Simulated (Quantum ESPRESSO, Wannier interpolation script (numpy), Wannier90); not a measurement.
# Mo: spin Hall conductivity from Wannier functions, part 2 of 3

How well does Mo turn a charge current into a spin current?

Quantum ESPRESSO and Wannier90; PBE, plane waves, spinors with spin–orbit coupling; Wannier interpolation.

So far. Step 2 (SCF on spinors): The run, held to time reversal, converged; its Fermi energy lies at 21.43 eV on this program's zero.

### Step 7. Check of the interpolation

Level of this step: PBE plane-wave DFT on spinors with spin-orbit coupling, PseudoDojo norm-conserving fully relativistic potentials; Wannier interpolation (Wannier90).

Before any sum the model is held against the path.

Contents of w.win:

```
(the same file with)
geninterp = true
```

Launch:

```bash
$ OMP_NUM_THREADS=1 postw90.x w > geninterp.out
```

The log of the run:

```text
[excerpt: banners, tables of k-points and intermediate centres left out]
                                    SYSTEM
                                    ------
                              Lattice Vectors (Ang)
                    a_1    -1.573415   1.573415   1.573415
                    a_2     1.573415  -1.573415   1.573415
                    a_3     1.573415   1.573415  -1.573415
                   Unit Cell Volume:      15.58080  (Ang^3)
                        Reciprocal-Space Vectors (Ang^-1)
                    b_1    -0.000000   1.996671   1.996671
                    b_2     1.996671  -0.000000   1.996671
                    b_3     1.996671   1.996671   0.000000
 *----------------------------------------------------------------------------*
 |   Site       Fractional Coordinate          Cartesian Coordinate (Ang)     |
 +----------------------------------------------------------------------------+
 | mo   1   0.00000   0.00000   0.00000   |    0.00000   0.00000   0.00000    |
 *----------------------------------------------------------------------------*
 *-------------------------------- POSTW90 -----------------------------------*
 |  Number of Wannier Functions               :                18             |
 |  Number of electrons per state             :                 1             |
 |  Scissor shift applied to conduction bands :             0.000             |
 |  Number of valence bands                   :       not defined             |
 |  Fermi energy (eV)                         :             0.000             |
 |  Output verbosity (1=low, 5=high)          :                 1             |
 |  Timing Level (1=low, 5=high)              :                 1             |
 |  Optimisation (0=memory, 3=speed)          :                 3             |
[... cut ...]
 |  Global interpolation k-points defined     :                 F             |
 *----------------------------------------------------------------------------*
 *----------------------------------------------------------------------------*
 *------------------------Generic Band Interpolation--------------------------*
 |  Compute Properties at given k-points      :                 T             |
 |  Calculate band gradients                  :                 F             |
 |  Write data into a single file             :                 T             |
 *----------------------------------------------------------------------------*
 *---------------------------------- K-MESH ----------------------------------*
 +----------------------------------------------------------------------------+
 |                    Distance to Nearest-Neighbour Shells                    |
 |                    ------------------------------------                    |
 |          Shell             Distance (Ang^-1)          Multiplicity         |
 |          -----             -----------------          ------------         |
 +----------------------------------------------------------------------------+
 | The b-vectors are chosen automatically                                     |
 | The following shells are used:                       1                     |
 +----------------------------------------------------------------------------+
 |                        Shell   # Nearest-Neighbours                        |
 |                        -----   --------------------                        |
 |                          1              12                                 |
 +----------------------------------------------------------------------------+
 | Completeness relation is fully satisfied [Eq. (B1), PRB 56, 12847 (1997)]  |
 +----------------------------------------------------------------------------+
 |                  b_k Vectors (Ang^-1) and Weights (Ang^2)                  |
 |                  ----------------------------------------                  |
 |            No.         b_k(x)      b_k(y)      b_k(z)        w_b           |
 |            ---        --------------------------------     --------        |
 +----------------------------------------------------------------------------+
 |                           b_k Directions (Ang^-1)                          |
 |                           -----------------------                          |
 |            No.           x           y           z                         |
 |            ---        --------------------------------                     |
 +----------------------------------------------------------------------------+
 Reading restart information from file w.chk :
 written on   at 21:44:36 ... done
 *---------------------------------------------------------------------------*
 |                      Generic Band Interpolation routines                  |
 *---------------------------------------------------------------------------*
 |                                All done.                                  |
 *---------------------------------------------------------------------------*
 All done: postw90 exiting
```

Wannier model against the run's bands. The electronic bands at the labelled points (eV, zero at the Fermi level; # counts the bands kept):

```csv
point,#3,#4,#5,#6,#7,#8,#9,#10
Γ,-1.39,-1.39,-1.39,-1.39,-1.25,-1.25,1.70,1.70
halfway,-2.67,-2.67,-0.67,-0.67,-0.53,-0.53,0.90,0.90
H,-5.44,-5.44,3.96,3.96,3.96,3.96,4.16,4.16
halfway,-3.33,-3.33,-0.74,-0.74,0.39,0.39,4.41,4.41
N,-3.39,-3.39,1.65,1.65,1.72,1.72,2.36,2.36
halfway,-2.48,-2.48,-1.58,-1.58,1.08,1.08,1.17,1.17
Γ,-1.39,-1.39,-1.39,-1.39,-1.25,-1.25,1.70,1.70
halfway,-2.79,-2.79,-2.77,-2.77,1.66,1.66,1.77,1.77
P,-2.62,-2.62,-2.62,-2.62,2.48,2.48,2.48,2.48
halfway,-3.10,-3.10,-2.86,-2.86,2.26,2.26,2.36,2.36
H,-5.44,-5.44,3.96,3.96,3.96,3.96,4.16,4.16
```

The same for DFT:

```
point     #3     #4     #5     #6     #7     #8    #9   #10
    Γ  -1.39  -1.39  -1.39  -1.39  -1.25  -1.25  1.70  1.70
    H  -5.44  -5.44   3.96   3.96   3.96   3.96  4.16  4.16
    N  -3.39  -3.39   1.65   1.65   1.72   1.72  2.36  2.36
    Γ  -1.39  -1.39  -1.39  -1.39  -1.25  -1.25  1.70  1.70
    P  -2.56  -2.56  -2.56  -2.56   2.48   2.48  2.48  2.48
    H  -5.44  -5.44   3.96   3.96   3.96   3.96  4.16  4.16
```

Read from the output:

* miss along the path near the Fermi energy, r.m.s.: 0.0094 eV
* miss along the path near the Fermi energy, largest: 0.0429 eV

### Step 8. Berry-phase sums

Now the model is summed over the zone. Several meshes show the convergence; the finer ones use the symmetry of the state to skip equivalent points.

A script takes Wannier90's subspace and gauge as they are, with no iterations of its own, and reads the exact spin matrices. Pairs of states closer than 0.02 eV are damped in the spin and orbital sums (the key broadening serves the optics alone). Meshes are rounded to multiples of the Wannier mesh, and the results are averaged over the point group, which imposes its zeros and equalities. 

Contents of berry.in:

```
seed = w
model = wannier90
reduce_mesh = true
fermi_energy = 21.43306
temperature = 300
threads = 4
electrons = 6
meshes = 42 42 42  96 96 96  144 144 144
outer_window = 14.02 62.33
frozen_window = 14.02 24.43
broadening = 0.1
```

Launch:

```bash
$ python berry.py berry.in
```

The log of the run:

```text
Wannier interpolation of Berry-phase quantities

 bands 38, functions 18, k-points 216 (6 6 6), neighbours 12
 states in the outer window: 30 to 36; frozen: 4 to 12
 subspace: Omega_I = 16.4686 A^2 [...]; least singular value of the projections 5.23e-02; [...]; share on the trial orbitals 0.9799
 total spread 27.7936 A^2
   n      centre (A)                     spread (A^2)
   1    0.0000    0.0000    0.0000     2.2153
   2    0.0000    0.0000    0.0000     2.2153
   3    0.0000    0.0000    0.0000     2.2949
   4    0.0000    0.0000    0.0000     2.2949
   5    0.0000    0.0000    0.0000     2.2949
   6    0.0000    0.0000    0.0000     2.2949
[...]
sums are averaged over 96 operations of the point group (48 with time reversal)
 Fermi level of the model for 6 electrons at 300 K: 21.4826 eV (+50 meV from the typed one)
 model ready after 4 s

 anomalous Hall conductivity at the Fermi level (S/cm)
   mesh            T = 0: yz          zx          xy    |  T: yz          zx          xy       seconds   points summed
   42   42   42          0.0         0.0         0.0  |         0.0         0.0         0.0       8.2     74088
   96   96   96          0.0         0.0         0.0  |         0.0         0.0         0.0       3.9     31320
  144  144  144          0.0         0.0         0.0  |         0.0         0.0         0.0      10.1     89208
 mesh 42 42 42: spin Hall z:xy x:yz y:zx    -260.3    -260.3    -260.3; orbital    5268.7    5268.7    5268.7; Nernst   0.000   0.000   0.000
 mesh 96 96 96: spin Hall z:xy x:yz y:zx    -262.2    -262.2    -262.2; orbital    5271.4    5271.4    5271.4; Nernst   0.000   0.000   0.000
 mesh 144 144 144: spin Hall z:xy x:yz y:zx    -262.9    -262.9    -262.9; orbital    5269.8    5269.8    5269.8; Nernst   0.000   0.000   0.000
 largest part removed by the averaging on the shifted mesh 42 42 42 (noise of model and mesh): ahc 0, shc 4, ohc 65

 at the Fermi level, T = 300 K: states below 6.001, density of states 0.581 /eV a cell
[...]
plasma energies xx yy zz (eV):    8.483    8.483    8.483
[...]
spin Hall conductivity ((hbar/e) S/cm); rows current, columns field
   x         0.0        0.0        0.0
             0.0        0.0     -262.9
             0.0      262.9        0.0
   y         0.0        0.0      262.9
             0.0        0.0        0.0
          -262.9        0.0        0.0
   z         0.0     -262.9        0.0
           262.9        0.0        0.0
             0.0        0.0        0.0
 orbital (atom-centred) Hall conductivity ((hbar/e) S/cm); rows current, columns field
   x         0.0        0.0        0.0
             0.0        0.0     5269.8
             0.0    -5269.8        0.0
   y         0.0        0.0    -5269.8
             0.0        0.0        0.0
          5269.8        0.0        0.0
   z         0.0     5269.8        0.0
         -5269.8        0.0        0.0
             0.0        0.0        0.0
[...]
done after 26 s
```

The job ended after 26 s (4 threads; peak memory 0.33 GiB).

Counting electrons on the dense mesh moves the Fermi energy by +50 meV from the typed one; the mesh and smearing of the self-consistent run and the miss of the model all enter. All sums of the script use the moved value.

The model follows the run's bands within 1.5 eV of the Fermi energy to 9.4 meV r.m.s. and 43 meV at worst, inside the 50 and 400 meV that were set as limits.

On the meshes from coarse to fine the spin Hall component z:xy at 300 K reads -260, -262 and -263 (hbar/e) S/cm. The last step changes it by under 1 %, so at the Fermi energy the sum has settled for this model.

T = 300 K, mesh [144, 144, 144]. Spin Hall conductivity, z:xy = x:yz = y:zx against shift of the Fermi energy, zero at the neutral filling:

shift of the Fermi energy (eV), spin Hall conductivity, z:xy = x:yz = y:zx ((hbar/e) S/cm) and a bar from the least value:
```
    -1.50       -287 #######
    -1.40       -357 ###
    -1.35       -334 ####
    -1.25       -354 ###
    -1.20       -383 ##
    -1.10       -418 
    -1.00       -404 #
    -0.95       -393 #
    -0.85       -372 ##
    -0.75       -356 ###
    -0.70       -349 ###
    -0.60       -336 ####
    -0.55       -327 #####
    -0.45       -307 ######
    -0.35       -292 ######
    -0.30       -286 #######
    -0.20       -277 #######
    -0.10       -269 ########
    -0.05       -266 ########
     0.00       -263 ########
     0.05       -260 ########
     0.10       -257 ########
     0.20       -249 #########
     0.30       -239 #########
     0.35       -234 #########
     0.45       -226 ##########
     0.55       -220 ##########
     0.60       -216 ##########
     0.70       -211 ##########
     0.75       -209 ###########
     0.85       -203 ###########
     0.95       -194 ###########
     1.00       -190 ############
     1.10       -177 ############
     1.20       -179 ############
     1.25       -157 #############
     1.35        -16 ####################
     1.40         93 ##########################
     1.50        176 ##############################
```

Lorentzian half width 0.1 eV; sound only where both levels lie in the frozen window. Table of interband conductivity, Re xx = Re yy = Re zz by photon energy:

```
photon energy (eV)  interband conductivity, Re xx = Re yy = Re zz (S/cm)
             0.000                                                   984
             0.200                                                  1213
             0.400                                                  1225
             0.600                                                  1619
             0.800                                                  2435
             1.000                                                  3104
             1.200                                                  3707
             1.400                                                  4715
             1.600                                                  6305
             1.800                                                  7951
             2.000                                                  9099
             2.200                                                 10455
             2.400                                                 10994
             2.600                                                 10420
             2.800                                                 10184
             3.000                                                 10122
             3.200                                                 10437
             3.400                                                 11304
             3.600                                                 12181
             3.800                                                 13172
             4.000                                                 14832
             4.200                                                 16696
             4.400                                                 15097
             4.600                                                 13708
             4.800                                                 11519
             5.000                                                 10046
             5.200                                                  9011
             5.400                                                  8026
             5.600                                                  7282
             5.800                                                  6432
             6.000                                                  5301
```

[end of part 2 of 3]

[Logs and program files are shortened in this print: banners, set-up blocks, solver, clock and traceback lines can be left out without a mark of their own.]

[Logs are printed without paths, hosts, clocks, repeated set-up lines and the standing remarks that a program may print on its own settings, such as how far it seeks lower states.]

[Hosts, paths, dates, database ids (printed as entryN), source tags and the programs' standing remarks are cut or masked in the printed files.]

[Where a cell is said to come from a database of computed structures, the database is the Materials Project.]

[Lattice constants of own cells that a recipe calls measured were typed without a cited source.]

[This study's Quantum ESPRESSO runs used version 7.5.]
